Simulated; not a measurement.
**Formation energy and levels of the self-interstitial F_i (4-fold void) in ScF3 (Pm-3m)**

Wanted: the transition levels of a self-interstitial in ScF3 (Pm-3m), from a cell of 48 host atoms with 1 F put in.

Calculated with an electronic-structure code; place-levels on PBEsol runs: charge-transition levels and formation energies with image-charge correction and potential alignment at the atomic sites.

## 1. Set-up

The cell holds 49 atoms: 12 Sc and 37 F. Its edges and angles: a = 8.990 Å, b = 8.990 Å, c = 11.372 Å, α = 71.6°, β = 71.6°, γ = 66.4°. It derives from ScF3 (space group Pm-3m). Nearest the centre at fractional (0.251, 0.749, 0.375): F49 at 0.00 Å, F20 at 2.00 Å, F11 at 2.00 Å, F9 at 2.02 Å, F21 at 2.02 Å, Sc5 at 2.83 Å, Sc3 at 2.84 Å, Sc6 at 2.84 Å.

Coordinates:

```xyz
49
Lattice="-2.8429 4.9241 6.9636 5.6859 0.0000 6.9636 5.6859 9.8483 0.0000" Properties=species:S:1:pos:R:3 pbc="T T T"
Sc    0.0000    0.0000    0.0000
Sc    2.8429    1.6414    2.3212
Sc    5.6859    3.2828    4.6424
Sc    0.0000    3.2828    4.6424
Sc    2.8429    4.9241    6.9636
Sc    5.6859    6.5655    9.2847
F     1.4215    0.8207    1.1606
F     4.2644    2.4621    3.4818
F     7.1074    4.1034    5.8030
F     1.4215    4.1034    5.8030
F     4.2644    5.7448    8.1241
F     4.2644    2.4621   10.4453
F     0.0000    4.9241    3.4818
F     2.8430    6.5655    5.8030
F     2.8430    3.2828    8.1241
F     0.0000    8.2069    8.1241
F     0.0000    4.9241   10.4453
F     2.8430    6.5655   12.7665
F     1.4215    2.4621    3.4818
F     4.2644    4.1034    5.8030
F     7.1074    5.7448    8.1241
F    -1.4215    4.1034    5.8030
F     1.4215    5.7448    8.1241
F     4.2644    7.3862   10.4453
Sc    2.8429    4.9241    0.0000
Sc    5.6859    6.5655    2.3212
Sc    8.5288    8.2069    4.6424
Sc    2.8429    8.2069    4.6424
Sc    5.6859    9.8483    6.9636
Sc    8.5288   11.4896    9.2847
F     4.2644    5.7448    1.1606
F     7.1074    7.3862    3.4818
F     9.9503    9.0276    5.8030
F     4.2644    9.0276    5.8030
F     7.1074   10.6690    8.1241
F     7.1074    7.3862   10.4453
F     2.8430    9.8483    3.4818
F     5.6859   11.4896    5.8030
F     5.6859    8.2069    8.1241
F     2.8430   13.1310    8.1241
F     2.8430    9.8483   10.4453
F     5.6859   11.4896   12.7665
F     4.2644    7.3862    3.4818
F     7.1074    9.0276    5.8030
F     9.9503   10.6689    8.1241
F     1.4215    9.0276    5.8030
F     4.2644   10.6689    8.1241
F     7.1074   12.3103   10.4453
F     5.6749    4.9241    6.9636
```

Screening for the image-charge correction: ε∞ = 2.25, ε0 = 8.33, computed on the host (DFPT, PBEsol).

The cell's shortest repeat is 9.0 Å.

## 2. What was run first

Levels follow from differences of total energies between charge states, each relaxed by itself.

Each atom starts 0.05 Å or so off its site in a random direction. Forces are taken at the zone centre alone. The cell holds 1 electron more than the neutral one, with a uniform background that keeps it neutral on the whole.

One of the inputs; charge, spin and start change from state to state.

Contents of qm1.relax/input.yaml:

```yaml
crystal:
  lattice:
    - [-2.84294526, 4.92412568, 6.96355379]
    - [5.68589051, 5.0e-08, 6.96355382]
    - [2.84294526, 4.92412563, -4.0e-08]
  atoms:
    - { symbol: Sc, position: [0.0, 0.0, 0.0] }
    - { symbol: Sc, position: [0.0, 0.33333333, 0.33333333] }
    - { symbol: Sc, position: [0.0, 0.66666667, 0.66666667] }
    - { symbol: Sc, position: [0.5, 0.16666667, 0.16666667] }
    - { symbol: Sc, position: [0.5, 0.5, 0.5] }
    - { symbol: Sc, position: [0.5, 0.83333333, 0.83333333] }
    - { symbol: F, position: [1.13e-06, 0.16666553, 0.1666678] }
    - { symbol: F, position: [1.13e-06, 0.49999887, 0.50000113] }
    - { symbol: F, position: [1.13e-06, 0.8333322, 0.83333447] }
    - { symbol: F, position: [0.50000113, 0.3333322, 0.33333447] }
    - { symbol: F, position: [0.50000113, 0.66666553, 0.6666678] }
    - { symbol: F, position: [0.50000113, 0.99999887, 1.13e-06] }
    - { symbol: F, position: [0.49999887, 1.13e-06, 0.50000113] }
    - { symbol: F, position: [0.49999887, 0.33333447, 0.83333447] }
    - { symbol: F, position: [0.49999887, 0.6666678, 0.1666678] }
    - { symbol: F, position: [0.99999887, 0.1666678, 0.6666678] }
    - { symbol: F, position: [0.99999887, 0.50000113, 1.13e-06] }
    - { symbol: F, position: [0.99999887, 0.83333447, 0.33333447] }
    - { symbol: F, position: [0.25, 0.25, 0.24999773] }
    - { symbol: F, position: [0.25, 0.58333333, 0.58333107] }
    - { symbol: F, position: [0.25, 0.91666667, 0.9166644] }
    - { symbol: F, position: [0.75, 0.08333333, 0.08333107] }
    - { symbol: F, position: [0.75, 0.41666667, 0.4166644] }
    - { symbol: F, position: [0.75, 0.75, 0.74999773] }
  supercell: [1, 1, 2]
  defects:
    - { interstitial: { symbol: F, position: [0.250965, 0.749035, 0.374517] } }
total_charge: -1
basis:
  ecutwfc: 420
  xc_grid: 2
hamiltonian:
  xc: pbesol
kpoints:
  mp_grid: { grid: [1, 1, 1] }
scf:
  occupations: { method: fixed }
  max_iter: 100
output:
  forces: true
  charged_corrections: { epsilon: 2.25, static_epsilon: 8.33 }
relax:
  f_tol: 0.02
  max_steps: 80
  random_displacement: { amplitude: 0.05, seed: 3554 }
checkpoint:
  write: "../qm1.relax.run"
  compress: false
  write_wavefunctions: true
  write_every: 100000
```

Started as:

```console
dft run input.yaml --threads 4 --pin off --max-ram 6594MiB --backend cpu --events-out ev --progress --plain --runs-dir out
```

The relaxed structure is kept and the sampling changed to a 2×2×2 shifted mesh.

The run of this state that the levels use, under PBEsol:

Contents of qm1.point/input.yaml:

```yaml
crystal:
  checkpoint: "../qm1.relax.run"
  host: checkpoint
total_charge: -1
basis:
  ecutwfc: 420
  xc_grid: 2
hamiltonian:
  xc: pbesol
kpoints:
  mp_grid: { grid: [2, 2, 2], shift: [0.5, 0.5, 0.5] }
scf:
  occupations: { method: fermi_dirac, width: 0.01 }
  max_iter: 100
output:
  forces: true
  eigenvalues: true
  charged_corrections:
    epsilon: 2.25
    static_epsilon: 8.33
    defect_position: [0.250965, 0.749035, 0.374517]
  eigenstates: { localisation: true }
  populations: true
  band_densities: [{ bands: [v1, v1] }, { bands: [c1, c1] }]
  write_density: true
  write_potential: true
  volumetric_format: npy
checkpoint:
  read: "../qm1.relax.run"
  write: "../qm1.point.run"
  compress: false
  write_wavefunctions: false
  write_every: 100000
```

Relaxations under PBEsol at the zone centre alone; times on 4 threads of Arm Neoverse V2, shared host:

| charge | moment (μB) | occupations | outcome | steps | largest displacement against the far atoms (Å) | time |
| --- | --- | --- | --- | --- | --- | --- |
| −1 | 0 | fixed | converged | 16 | 1.56 | 60 s |
| 0 | 1 | fixed | converged | 14 | 1.08 | 97 s |
| +1 | 0 | fixed | not converged | - | - | 20 s |
| +1 | 0 | fermi-dirac | converged | 11 | 0.47 | 50 s |

Single points under PBEsol at a 2×2×2 shifted mesh; times on 4 threads of Arm Neoverse V2, shared host:

| charge | moment (μB) | occupations | outcome | time |
| --- | --- | --- | --- | --- |
| −1 | 0 | fermi-dirac | converged | 36 s |
| 0 | 1 | fermi-dirac | converged | 77 s |
| +1 | 0 | fermi-dirac | converged | 41 s |

Distances (Å) from F49 to the nearest atoms after relaxation with PBEsol:

| charge | moment (μB) | 1. | 2. | 3. | 4. | 5. | 6. |
| --- | --- | --- | --- | --- | --- | --- | --- |
| −1 | 0 | Sc 2.06 | Sc 2.07 | F 2.31 | F 2.56 | F 2.57 | F 2.60 |
| 0 | 1 | F 1.91 | Sc 2.19 | Sc 2.26 | F 2.52 | F 2.54 | F 2.84 |
| +1 | 0 | F 1.68 | F 1.71 | F 2.44 | F 2.46 | Sc 2.76 | Sc 2.96 |

## 3. place-levels, PBEsol

A charged cell interacts with its images and the background, and its potential has another zero than the host's. place-levels removes the first by a point-charge model, screened by the static dielectric constant since the ions have relaxed around the charge, and the second by comparing potentials at atoms far from the defect.

The host is a run of the defect-free crystal in the same cutoffs, grids and k-points, so that basis and sampling errors cancel in part in the differences. The host is run in a cell of 24 atoms on a matching mesh. Its band edges are searched through the zone by a band path, so the gap is smaller than, or equal to, that on the mesh. Chemical potentials are energies per atom of F (F2 molecule), run with the same functional and cutoff.

Contents of levels.point.yaml:

```yaml
host:
  run: host.point.run
states: [qm1.point.run, q0_M1.point.run, qp1.point.run]
geometry_from:
  qm1.point.run: qm1.relax.run
  q0_M1.point.run: q0_M1.relax.run
  qp1.point.run: qp1.relax_smeared.run
chemical_potentials:
  F:
    energy: -797.642924
    dataset: <sha256 of the dataset>
```

Started as:

```console
dft place-levels levels.point.yaml -- --threads 4 --pin off --max-ram 6594MiB
```

Numbers of over 12 decimals in the logs are rounded to 6 here.

What it wrote:

```text
[... repeated set-up lines and file paths are left out, and long positions are rounded to six places ...]
(+1/0) 0.051 eV beneath the valence edge, in the valence band
(0/-1) 1.068 eV above the valence edge, 5.195 eV under the conduction edge
formation energy of charge +1: +0.837 eV with the Fermi level at the valence edge
formation energy of charge 0: +0.786 eV with the Fermi level at the valence edge
formation energy of charge -1: +1.854 eV with the Fermi level at the valence edge
  edges by pbesol, gap 6.264 eV; the host is sampled to repeats of 19.70 Å
  the defect's cells are sampled to repeats of 19.70 Å, like sampling
  charge +1: -55038.7970 eV with its correction of +0.278 eV, at epsilon 8.33, aligned at sites: +0.0129 eV, mean over 32 atomic sites at or beyond 4.50 Å from the defect at [0.2510, 0.7490, 0.3745], with -0.038091 for the charge's moments and without [...]
  charge 0: +0.000 eV for its dipole among its images, +0.000 omitted
  charge -1: -55038.4626 eV with its correction of +0.022 eV, at epsilon 8.33, aligned at sites: +0.2431 eV, mean over 32 atomic sites at or beyond 4.50 Å from the defect at [0.2510, 0.7490, 0.3745], with +0.038228 for the charge's moments and without [...]
  of states[2] (qp1.point.run): how wide its charge is, is not read beside other atoms or cores, and a band state would take no correction. [...]
  of states[1] (q0_M1.point.run): its alignment with the host at atomic sites is doubtful: a part of the defect, F at [0.8867, 0.8681, 0.4344], stands 2.93 Å off the defect's place or the host's site by it, at or past 2.68 Å (0.6 of the 4.50 Å from which on [...]
  of states[0] (qm1.point.run): how wide its charge is, is not read beside other atoms or cores, and a band state would take no correction. [...]
```

Elapsed: 0.14 s, on 4 threads of Arm Neoverse V2, shared host.

Levels between the charges placed, in eV above the valence top:

|  | gap (eV) | (+1/0) | (0/−1) |
| --- | --- | --- | --- |
| PBEsol | 6.26 | -0.05 | 1.07 |

Corrections by state:

| charge | moment (μB) | image terms and alignment (eV) | band filling (eV) | ε used | over the lowest of its charge, as the program ranks them, band filling apart (eV) |
| --- | --- | --- | --- | --- | --- |
| +1 | 0.0 | 0.278 | - | 8.33 | 0.000 |
| 0 | 1.0 | 0.000 | - | - | 0.000 |
| −1 | 0.0 | 0.022 | - | 8.33 | 0.000 |

From the program's caveats on the states, each cut to its opening words:

- charge +1, −1: how wide its charge is, is not read beside other atoms or cores, and a band state would take no correction
- charge +1: its alignment with the host at atomic sites is doubtful: the mean over the far sites moves by -0.1129 eV from their farther parts to their nearer, more than [...]
- charge +1: its displacements don't fall off away from the defect: farther atoms stand 0.095 Å off the host's places
- charge 0 (1 μB): its alignment with the host at atomic sites is doubtful: a part of the defect, F at [0.8867, 0.8681, 0.4344], stands 2.93 Å off the defect's place or the [...]
- charge −1: its alignment with the host at atomic sites is doubtful: a part of the defect, F at [0.2491, 0.4518, 0.3381], stands 2.84 Å off the defect's place or the [...]
- charge −1: its displacements don't fall off away from the defect: farther atoms stand 0.064 Å off the host's places

Chemical potentials of the elements' reference phases, run alike. Formation energy by charge state (elemental references; gap 6.26 eV):

| charge | at valence top (eV) | at conduction bottom (eV) | correction included (eV) |
| --- | --- | --- | --- |
| +1 | 0.84 | 7.10 | 0.28 |
| 0 | 0.79 | 0.79 | 0.00 |
| −1 | 1.85 | -4.41 | 0.02 |

Fermi level (eV), lowest formation energy (eV) and a bar from the least value:
```
     0.00       0.79 ##############################
     0.57       0.79 ##############################
     1.14       0.72 ##############################
     1.71       0.15 ##########################
     2.28      -0.42 #######################
     2.84      -0.99 ####################
     3.42      -1.57 ################
     3.99      -2.13 #############
     4.56      -2.70 ##########
     5.13      -3.27 #######
     5.69      -3.84 ###
     6.26      -4.41
```

Transition levels lie at 1.07 eV (0/−1) above the valence top. The formation energy turns negative for some Fermi levels (elemental references), which would push the Fermi level away from there.

## 4. What came out

```json
{
  "gap of the host": "6.26 eV (PBEsol)",
  "level (plus 1/0)": "0.05 eV below the valence top",
  "level (0/minus 1)": "1.07 eV above the valence top",
  "lowest of the charges placed, just above the valence top (0.02 eV)": "0",
  "lowest of the charges placed, just below the conduction bottom (0.02 eV)": "−1",
  "lowest formation energy at mid-gap of the charges run, elemental references": "-1.28 eV"
}
```

In words: Of the charges placed (−1, 0 and +1), the lowest changes at 1.07 eV (0/−1) above the valence top, in a gap of 6.26 eV. (+1/0) lies 0.05 eV from a band edge, less than the doubt on such levels. Charges below −1 were not placed, so these runs say nothing of levels that involve them. States placed: +1 at 0 μB; 0 at 1 μB; −1 at 0 μB. Other spin states or structures, where not listed, weren't placed. At charge −1 and 0 the atom put in ends up to 1.5 Å from its starting place, so the name tells the start alone and the levels can join different sites. The program doubts the alignment of potentials for at least one state, a sign that the cell is small. Keep in mind: the images are only 9.0 Å apart; PBEsol makes the gap too small and tends to spread out bound carriers; where a gas molecule sets a chemical potential or the host's formation energy, its binding is uncorrected.

[Logs are printed without paths, hosts, clocks, repeated set-up lines and the standing remarks that a program may print on its own settings, such as how far it seeks lower states.]

[Hosts, paths, dates, database ids (printed as entryN), source tags and the programs' standing remarks are cut or masked in the printed files.]

[Where a table of states has a column of steps, it counts the stored structures, which are thinned; the runs took as many ionic steps or more.]

[A defect's name tells the site on which it was built; relaxed atoms can leave that site.]

[For some hosts the program warned that the k-mesh of the response run may be too coarse for force constants and the static dielectric constant; such warnings are not shown here.]
